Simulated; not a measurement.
# Phonons of TiPt (Pm-3m) against volume

Wanted: mode Grüneisen parameters of TiPt (Pm-3m).

Method: DFT PBEsol, scalar-relativistic, plane waves, PAW; PAW set soft_1.

## 1. The starting structure

It takes space group Pm-3m (No. 221, cubic). Conventional cell: a = 3.140 Å, b = 3.140 Å, c = 3.140 Å, α = 90.00°, β = 90.00°, γ = 90.00°. Ti has 8 Pt at 2.72 Å nearest. Nearest to Pt lie 8 Ti at 2.72 Å. Farther neighbours are not listed.

## 2. The dispersion

The cell comes from relaxations at this level that are not shown. Stability and thermal properties need the whole zone. Linear response on a 4×4×4 q mesh gives force constants as far as a supercell of that size would.

input.yaml

```yaml
crystal:
  lattice:
    - [3.1398317154, 0.0, 0.0]
    - [0.0, 3.1398317154, 0.0]
    - [0.0, 0.0, 3.1398317154]
  atoms:
    - { symbol: Ti, position: [0.5, 0.5, 0.5] }
    - { symbol: Pt, position: [0.0, 0.0, 0.0] }
kpoints:
  mp_grid: { grid: [16, 16, 16] }
hamiltonian:
  xc: pbesol
  pseudopotentials: { kind: paw, paw: { folder: soft_1 }, xc_functional: pbe }
scf:
  occupations: { method: methfessel_paxton, width: 0.2 }
output:
  eigenvalues: true
phonons:
  method: dfpt
  qmesh: [4, 4, 4]
  temperatures: { t_max: 1000, t_step: 50 }
  qpath:
    path:
      - [[0.0, 0.0, 0.0], [0.0, 0.5, 0.0], [0.5, 0.5, 0.0], [0.0, 0.0, 0.0], [0.5, 0.5, 0.5], [0.0, 0.5, 0.0]]
      - [[0.5, 0.5, 0.5], [0.5, 0.5, 0.0]]
    npoints: 10
```

Command:

```
$ dft run input.yaml --threads 4 --pin off --max-ram 10240MiB --backend cpu --events-out ev --progress --plain --runs-dir out
```

Numbers of over 12 decimals in the logs are rounded to 6 here.

The log of the run:

```text
Engine: dft, aarch64-unknown-linux-gnu
Pseudopotentials: kind: paw
Pseudopotential: Ti, paw, valence charge 12, recommended cutoff 420 eV (normal), soft_1/Ti.paw
Pseudopotential: Pt, paw, valence charge 18, recommended cutoff 420 eV (normal), soft_1/Pt.paw
Functional definition: PBEsol
  exchange = pbesol_x
  correlation = pbesol_c
Crystal: 2 atoms, lattice volume = 30.954 Å³
Basis set: ecut = 420 eV, 619 PW (Γ), exchange–correlation on 48×48×48 points (8 copies of the dense FFT grid, shifted against one another)
Bands: 19, of which v1, the nominal top of the filled ones, is band 15 counted from 1 (14 counted from 0)
Symmetry: 48 space group operations
k-points: 165 of 4096
Non-local potential: Ti, projectors of the file, l = 0: 3, l = 1: 2, l = 2: 3, l = 3: 1
Non-local potential: Pt, projectors of the file, l = 0: 3, l = 1: 2, l = 2: 2, l = 3: 1
PAW form: soft (Blöchl's): semilocal exchange-correlation on the pseudo side does not see the compensation charge
PAW frozen core: Ti, regenerated for the run's functional, and the local potential with it (the file was generated under x = pbe(κ = 0.804, μ = 0.219515), c = pbe(β = 0.066725))
PAW frozen core: Pt, regenerated for the run's functional, and the local potential with it (the file was generated under x = pbe(κ = 0.804, μ = 0.219515), c = pbe(β = 0.066725))
PAW one-centre angular grid: Ti, 590 points (default); XC on 64 Gauss nodes
PAW one-centre angular grid: Pt, 590 points (default); XC on 64 Gauss nodes
Initial density: superposition of atomic densities (chi_scale 0.1, normalization cell, long waves kept (reshape's long-wave potential 0.00 eV rms))
Initial wavefunctions: pseudopotential atomic-orbital guess
Functional: x = pbesol(κ = 0.804, μ = 0.123457), c = pbesol(β = 0.046)
SCF iter   1: F=—  HF=-14866.650300 eV  |F-HF|=—  |Δ(HF+E_count)|=         —  Δρ=3.51e-1  dr2=6.68e1  ethr=3.10e-3  ⟨swp⟩=4.5  Hψ=25430  notcnv=0
automatic band count: the SCF goes on with 23 bands, as 19 were too few: they end inside the smearing window of the response
preconditioner: auto → none  [metal: Δε(μ)=0.003 eV  Ē_g=8.199 eV  σ=0.200 eV  W_gap=0.01  n_scr=6 (ndim 8)  ℏωp=25.0 eV  f_vac=0.000  D(μ)=3.45/eV (n_scr^D=56)  sad-step TF]
SCF iter   2: F=—  HF=-14863.866012 eV  |F-HF|=—  |Δ(HF+E_count)|=    2.78e0  S|Δr|=    0.00e0  Δρ=2.72e-1  dr2=4.10e1  ethr=3.10e-3  ⟨swp⟩=2.3  Hψ=7362  notcnv=0  defer=214
SCF iter   3: F=—  HF=-14860.885775 eV  |F-HF|=—  |Δ(HF+E_count)|=    2.98e0  S|Δr|=    0.00e0  Δρ=3.55e-2  dr2=1.83e-1  ethr=3.10e-3  ⟨swp⟩=2.7  Hψ=6474  notcnv=0  defer=211
SCF iter   4: F=—  HF=-14860.860418 eV  |F-HF|=—  |Δ(HF+E_count)|=   2.54e-2  S|Δr|=    0.00e0  Δρ=8.41e-3  dr2=3.04e-2  ethr=6.10e-4  ⟨swp⟩=2.0  Hψ=5717  notcnv=0  defer=196
SCF iter   5: F=—  HF=-14860.857008 eV  |F-HF|=—  |Δ(HF+E_count)|=   3.41e-3  S|Δr|=    0.00e0  Δρ=3.53e-3  dr2=5.72e-3  ethr=1.01e-4  ⟨swp⟩=1.2  Hψ=3601  notcnv=0  defer=196
SCF iter   6: F=—  HF=-14860.856373 eV  |F-HF|=—  |Δ(HF+E_count)|=   6.34e-4  S|Δr|=    0.00e0  Δρ=1.21e-3  dr2=7.42e-4  ethr=1.91e-5  ⟨swp⟩=1.0  Hψ=3563  notcnv=0  defer=196
SCF iter   7: F=—  HF=-14860.856283 eV  |F-HF|=—  |Δ(HF+E_count)|=   9.06e-5  S|Δr|=    0.00e0  Δρ=2.42e-4  dr2=2.70e-5  ethr=2.47e-6  ⟨swp⟩=1.3  Hψ=3614  notcnv=0  defer=196
SCF iter   8: F=—  HF=-14860.856282 eV  |F-HF|=—  |Δ(HF+E_count)|=   5.75e-7  S|Δr|=    0.00e0  Δρ=3.81e-5  dr2=7.88e-7  ethr=8.99e-8  ⟨swp⟩=1.3  Hψ=3719  notcnv=0  defer=196
SCF iter   9: F=—  HF=-14860.856283 eV  |F-HF|=—  |Δ(HF+E_count)|=   5.06e-7  S|Δr|=    0.00e0  Δρ=2.06e-6  dr2=1.91e-9  ethr=2.63e-9  ⟨swp⟩=1.6  Hψ=3776  notcnv=0  defer=196
SCF iter  10: F=—  HF=-14860.856283 eV  |F-HF|=—  |Δ(HF+E_count)|=  8.29e-10  S|Δr|=    0.00e0  Δρ=4.47e-7  dr2=8.86e-11  ethr=6.38e-12  ⟨swp⟩=2.0  Hψ=4855  notcnv=0  defer=196
SCF iter  11: F=-14860.856283 eV  HF=-14860.856283 eV  |F-HF|=5.46e-12  |Δ(HF+E_count)|=  1.46e-11  S|Δr|=    0.00e0  Δρ=5.88e-8  dr2=1.48e-12  ethr=1.00e-12  ⟨swp⟩=10.0  Hψ=16658  notcnv=0
SCF 1 converged in 11 iterations: F = -14860.856283 eV  dr2 = 1.48e-12
  greatest PAW one-centre occupation: 1.000 electrons in one spin orbital (limit 2), on the Pt atom at site 1 (counted from 0), in its partial waves of l = 0
Initial density: read from a saved state, or passed on in memory by an earlier SCF of this step, an earlier step, the calling program or the single point that the run made first
iter 1 solved again at ethr=6.15e-9 eV; its pass at ethr=3.10e-3 eV (dr2=1.84e-6 eV) is discarded
SCF iter   1: F=—  HF=-14860.856283 eV  |F-HF|=—  |Δ(HF+E_count)|=         —  Δρ=4.56e-7  dr2=1.06e-10  ethr=6.15e-9  ⟨swp⟩=3.6  Hψ=22606  notcnv=0
preconditioner: auto → none  [metal: Δε(μ)=0.015 eV  Ē_g=5.116 eV  σ=0.200 eV  W_gap=0.06  n_scr=6 (ndim 8)  ℏωp=25.0 eV  f_vac=0.000  D(μ)=2.86/eV (n_scr^D=32)]
SCF iter   2: F=—  HF=-14860.856283 eV  |F-HF|=—  |Δ(HF+E_count)|=   4.86e-8  S|Δr|=    0.00e0  Δρ=2.69e-7  dr2=3.58e-11  ethr=1.00e-12  ⟨swp⟩=2.3  Hψ=5727  notcnv=0
SCF iter   3: F=—  HF=-14860.856283 eV  |F-HF|=—  |Δ(HF+E_count)|=  1.09e-11  S|Δr|=    0.00e0  Δρ=1.42e-7  dr2=1.03e-11  ethr=1.00e-12  ⟨swp⟩=1.0  Hψ=3135  notcnv=0
SCF iter   4: F=-14860.856283 eV  HF=-14860.856283 eV  |F-HF|=7.28e-12  |Δ(HF+E_count)|=  3.64e-12  S|Δr|=    0.00e0  Δρ=1.01e-7  dr2=5.34e-12  ethr=1.00e-12  ⟨swp⟩=1.1  Hψ=3842  notcnv=0
SCF 2 converged in 4 iterations: F = -14860.856283 eV  dr2 = 5.34e-12
phonons: the bands overlap, so this run is a metal and interpolates without the dipole-dipole term. If the crystal is really an insulator or semiconductor, its LO-TO splitting is missing
NSCF: frozen V_eff on 165 k-points
WARN: eigensolver did not converge in 7 slots of this pass, the one above among them; of largest residual over every band (k=45): 1 band(s) unlocked (lowest unlocked band 22, counted from 0; max residual 1.44e-4 eV among the unlocked bands, 1.44e-4 eV over every band); of lowest unlocked band (k=1): band 22
NSCF: frozen V_eff on 405 k-points
DFPT response loops at q = (0, 0, 0) (fractional): preconditioner auto → Kerker (q_TF=auto, 2.714 Å⁻¹) (partly filled bands, converged f_vac=0.000); β = 1.00, the filter's whole step (`scf.mixing.beta` (0.50) is not read by the response loops under this deck's `scf.mixing.preconditioner`; to damp them name `kerker` or `kerker_dos`, under which they read `scf.mixing.beta`, and type it under 1.00, their step now; both keys bind the ground state too); Broyden in place of MSR1
NSCF: frozen V_eff on 2592 k-points
DFPT response loops at q = (0, 0, 0.25) (fractional): mixed as the last ones told, above
NSCF: frozen V_eff on 1458 k-points
DFPT response loops at q = (0, 0, -0.5) (fractional): mixed as the last ones told, above
NSCF: frozen V_eff on 4608 k-points
DFPT response loops at q = (0, 0.25, 0.25) (fractional): mixed as the last ones told, above
NSCF: frozen V_eff on 2592 k-points
DFPT response loops at q = (0, 0.25, -0.5) (fractional): mixed as the last ones told, above
NSCF: frozen V_eff on 1458 k-points
DFPT response loops at q = (0, -0.5, -0.5) (fractional): mixed as the last ones told, above
NSCF: frozen V_eff on 4352 k-points
DFPT response loops at q = (0.25, 0.25, 0.25) (fractional): mixed as the last ones told, above
NSCF: frozen V_eff on 4608 k-points
DFPT response loops at q = (0.25, 0.25, -0.5) (fractional): mixed as the last ones told, above
NSCF: frozen V_eff on 2592 k-points
DFPT response loops at q = (0.25, -0.5, -0.5) (fractional): mixed as the last ones told, above
NSCF: frozen V_eff on 810 k-points
DFPT response loops at q = (-0.5, -0.5, -0.5) (fractional): mixed as the last ones told, above
SCF converged after 11 iterations
Stability not checked: this state was not tested for a lower state beside it, because cold or Methfessel-Paxton smearing, or corrected tetrahedra, fill the levels in a way that the test cannot read (fill_not_monotonic; see scf.lower_state_search)
Free energy (F): -14860.856283 eV
Harris-Foulkes:  -14860.856283 eV  (|F-HF|=5.46e-12)
Internal energy: -14860.856786 eV  (E = F + TS)
E sigma→0 (E₀):  -14860.856408 eV
Entropy (-TS):   0.000503 eV (0.252 meV/atom)
Fermi energy:    19.307281 eV
--- Per-component energies (eV) ---
  E_band       = -307.282002
  E_kinetic    = 877.951078
  E_local      = -2373.251805  (includes V_loc(G=0)·N_el)
  E_nonlocal   = 268.044705
  E_hartree    = 915.798376
  E_xc         = -347.510174
  E_vxc        = -417.529479  (∫ρ·V_xc dr)
  E_paw        = -10363.065210  (= ΣΔE_a)
  E_vpaw       = -494.094161  (= ΣTr[D̂ρ^β])
  E_aug_tail   = 0.000952  (compensation charges beyond the density's cutoff)
  E_ewald      = -3839.251124
  E_core_change = 0.426416  (= ΣΔE_core)
  E_smearing   = 0.000503  (= −TS)
  E_closure    = 0.000000  (closes the sum)
  Σ components = -14860.856283   (vs F -14860.856283, Δ=0.00e0)
--- Band table (eV; the first three rows and the last of 165) ---
  k-point 0: bands = [... 11 lower, 16.1701, 16.1701, 16.1701, 19.9600, 19.9600, 21.6631, 21.6631, 21.6631, ... 4 higher]
  k-point 1: bands = [... 11 lower, 16.1529, 16.1529, 16.1893, 19.8997, 19.9804, 21.5261, 21.5261, 21.6301, ... 4 higher]
  k-point 2: bands = [... 11 lower, 16.1045, 16.1045, 16.2453, 19.7257, 20.0330, 21.1813, 21.1813, 21.5350, ... 4 higher]
  k-point 164: bands = [... 11 lower, 17.1977, 17.1977, 17.1977, 17.8454, 17.8454, 21.6340, 21.6340, 23.4081, ... 4 higher]
--- Phonons (Γ-DFPT): 2 representative perturbations + reference (Σ response iterations 6) ---
  ASR residual: 6.612e-5 → 0.000e0 eV/Å²; symmetrization residual: 7.091e-6 eV/Å²
  ASR residual per site (eV/Å²): 2.05e-6 6.61e-5
  Γ frequencies (cm⁻¹): 0.00 0.00 0.00 148.93 148.93 148.93
--- Phonons (arbitrary-q DFPT): 10 irreducible q on the 4×4×4 mesh ---
  q = [0.0000, 0.0000, 0.0000] (star 1, of the zone-centre solve; hermiticity 4.52e-6, symmetrization 3.39e-12): -0.00 -0.00 0.00 148.93 148.93 148.93
  q = [0.0000, 0.0000, 0.2500] (star 6, 4 solved perturbations in 4032 linear systems a pass and spin channel, the states on 1296 of 4096 k-point pairs; hermiticity 1.93e-6, symmetrization 2.04e-12): 33.97 33.97 46.07 165.97 165.97 186.71
  q = [0.0000, 0.0000, -0.5000] (star 3, 4 solved perturbations in 2268 linear systems a pass and spin channel, the states on 729 of 4096 k-point pairs; hermiticity 9.51e-14, symmetrization 1.89e-13): 40.58 40.58 42.71 179.72 179.72 244.62
  q = [0.0000, 0.2500, 0.2500] (star 12, 4 solved perturbations in 7056 linear systems a pass and spin channel, the states on 2304 of 4096 k-point pairs; hermiticity 1.96e-6, symmetrization 2.35e-13): -79.15 -65.61 -1.67 157.15 177.64 196.83
  q = [0.0000, 0.2500, -0.5000] (star 12, 6 solved perturbations on 1296 of 4096 k-point pairs; hermiticity 1.31e-6, symmetrization 4.32e-14): -84.57 -76.58 -35.73 173.55 202.85 244.56
  q = [0.0000, -0.5000, -0.5000] (star 3, 4 solved perturbations in 2268 linear systems a pass and spin channel, the states on 729 of 4096 k-point pairs; hermiticity 1.61e-6, symmetrization 2.48e-13): -108.83 -108.83 -76.16 160.05 232.98 232.98
  q = [0.2500, 0.2500, 0.2500] (star 8, 2 solved perturbations on 2176 of 4096 k-point pairs; hermiticity 1.43e-6, symmetrization 4.10e-13): -102.95 -58.72 -58.72 180.46 180.46 188.68
  q = [0.2500, 0.2500, -0.5000] (star 12, 4 solved perturbations in 7056 linear systems a pass and spin channel, the states on 2304 of 4096 k-point pairs; hermiticity 1.56e-6, symmetrization 1.00e-12): -95.97 -83.55 -54.08 174.89 192.73 236.60
  q = [0.2500, -0.5000, -0.5000] (star 6, 4 solved perturbations in 4032 linear systems a pass and spin channel, the states on 1296 of 4096 k-point pairs; hermiticity 1.80e-6, symmetrization 2.72e-13): -81.16 -81.16 -65.22 173.10 231.80 231.80
  q = [-0.5000, -0.5000, -0.5000] (star 1, 2 solved perturbations on 405 of 4096 k-point pairs; hermiticity 1.23e-13, symmetrization 2.81e-12): -45.40 -45.40 -45.40 221.45 221.45 221.45
  sum rule: each row above includes the acoustic sum rule's correction from the zone centre's row sums; it moved no ω² by more than (0.30 cm⁻¹)²
  mesh force constants: q→R imaginary residual 5.11e-18; ASR residual 6.612e-5 → 0.000e0 eV/Å²; symmetrization residual 3.553e-15 eV/Å²
  interpolated dispersion: 62 rows × 6 modes
  density of states and harmonic sums: on the 20×20×20 q-mesh, interpolated from the force constants of a 4×4×4 supercell (no non-analytic term)
  largest difference from the sums on the solved wave vectors: F 5.13e-3 eV, S 9.23e-6 and C_V 2.41e-6 eV/K
  zero-point energy: 0.036765 eV/cell   skipped modes (ω ≤ 0): 714, of them read as no rigid motion or as one in doubt: 711 (2.606e0 modes/cell left out, lowest -108.83 cm⁻¹)   left out of the sums: 4.34e-1 of the cell's modes: C_V's classical limit lies that fraction below 3 k_B per atom; for a crystal, a wire or a layer, F and S can be off by more, and a phonons.interpolated_qmesh denser along its periods is the remedy for the sampling
```

The job ended after 9 min (4 threads of Arm Neoverse V2, shared host; peak memory 3.7 GiB).

In the SCF lines HF is the Harris–Foulkes energy and dr2 the Hartree energy of the density residual, in eV; the loop may stop once dr2 is under the threshold and the program's other checks hold. Hψ counts applications of the Hamiltonian.

Numbers from this step:

```yaml
volume_per_atom: 15.48 Å³
gap_on_the_k_mesh: 0 eV
sum_rule_residual_before_enforcement: 6.61e-5 eV/Å²
lowest_frequency_on_the_path: -108.8 cm⁻¹
point_group: m-3m
highest_frequency_on_the_path_or_at_a_solved_wavevector: 246.2 cm⁻¹
highest_optical_mode_at_the_zone_centre_no_lo_to_term: 148.9 cm⁻¹
lowest_optical_zone_centre_mode: 148.9 cm⁻¹
lowest_mode_on_the_q_mesh_acoustic_modes_at_gamma_apart: -108.8 cm⁻¹
```

Frequencies (cm⁻¹) solved at each irreducible wavevector; negative means imaginary. Frequencies by wavevector, by row:

```csv
q in reciprocal lattice units,star,mode 1,mode 2,mode 3,mode 4,mode 5,mode 6
0 0 0,1,0,0,0,148.9,148.9,148.9
0 0 0.25,6,34,34,46.1,166,166,186.7
0 0 -0.5,3,40.6,40.6,42.7,179.7,179.7,244.6
0 0.25 0.25,12,-79.2,-65.6,-1.7,157.2,177.6,196.8
0 0.25 -0.5,12,-84.6,-76.6,-35.7,173.6,202.8,244.6
0 -0.5 -0.5,3,-108.8,-108.8,-76.2,160.1,233,233
0.25 0.25 0.25,8,-103,-58.7,-58.7,180.5,180.5,188.7
0.25 0.25 -0.5,12,-96,-83.5,-54.1,174.9,192.7,236.6
0.25 -0.5 -0.5,6,-81.2,-81.2,-65.2,173.1,231.8,231.8
-0.5 -0.5 -0.5,1,-45.4,-45.4,-45.4,221.4,221.4,221.4
```

Symmetry leaves 10 wavevectors to solve. The lowest mode among them, the acoustic zeros apart, lies at q = (0, -0.5, -0.5) and is imaginary, 108.8i cm⁻¹, so the energy falls along it.

## 3. Relaxing at another volume, volume ratio 0.97

The volume is scaled by 0.97 and held; symmetry leaves nothing to relax, so this is a single point. The modes can then be followed against volume.

input.yaml, the sections that differ from step 2:

```yaml
crystal:
  lattice:
    - [3.108114075, 0.0, 0.0]
    - [0.0, 3.108114075, 0.0]
    - [0.0, 0.0, 3.108114075]
  atoms:
    - { symbol: Ti, position: [0.5, 0.5, 0.5] }
    - { symbol: Pt, position: [0.0, 0.0, 0.0] }
output:
  forces: true
  stress: true
  eigenvalues: true
# kpoints, hamiltonian, scf: as in step 2
# phonons: removed
```

The log of the run:

```text
[...]
Crystal: 2 atoms, lattice volume = 30.026 Å³
Basis set: ecut = 420 eV, 587 PW (Γ), exchange–correlation on 48×48×48 points (8 copies of the dense FFT grid, shifted against one another)
Bands: 19, of which v1, the nominal top of the filled ones, is band 15 counted from 1 (14 counted from 0)
Symmetry: 48 space group operations
[...]
k-points: 165 of 4096
[...]
--- Band table (eV; the first three rows and the last of 165) ---
  k-point 0: bands = [... 11 lower, 16.7949, 16.7949, 16.7949, 20.7222, 20.7222, 22.5089, 22.5089, 22.5089]
  k-point 1: bands = [... 11 lower, 16.7771, 16.7771, 16.8150, 20.6578, 20.7441, 22.3631, 22.3631, 22.4737]
  k-point 2: bands = [... 11 lower, 16.7271, 16.7271, 16.8736, 20.4721, 20.8006, 21.9976, 21.9976, 22.3726]
  k-point 164: bands = [... 11 lower, 17.8368, 17.8368, 17.8368, 18.5523, 18.5523, 22.4727, 22.4727, 24.3355]
[key lines of the parts left out:]
SCF converged after 9 iterations
Free energy (F): -14860.837592 eV
Fermi energy:    20.045632 eV
P = ⅓ Tr σ = 6.6305 GPa (66.305 kbar)
```

Elapsed: 1.4 s, on 4 threads; peak memory 0.38 GiB; 5 s of CPU time.

This step gave:

```yaml
pressure: 6.630 GPa
volume_per_atom: 15.01 Å³
```

The run ends at a pressure of 6.63 GPa.

(Part 1 of 2 ends here.)

[Logs are printed without paths, hosts, clocks, repeated set-up lines and the standing remarks that a program may print on its own settings, such as how far it seeks lower states.]

[Hosts, paths, dates, database ids (printed as entryN), source tags and the programs' standing remarks are cut or masked in the printed files.]
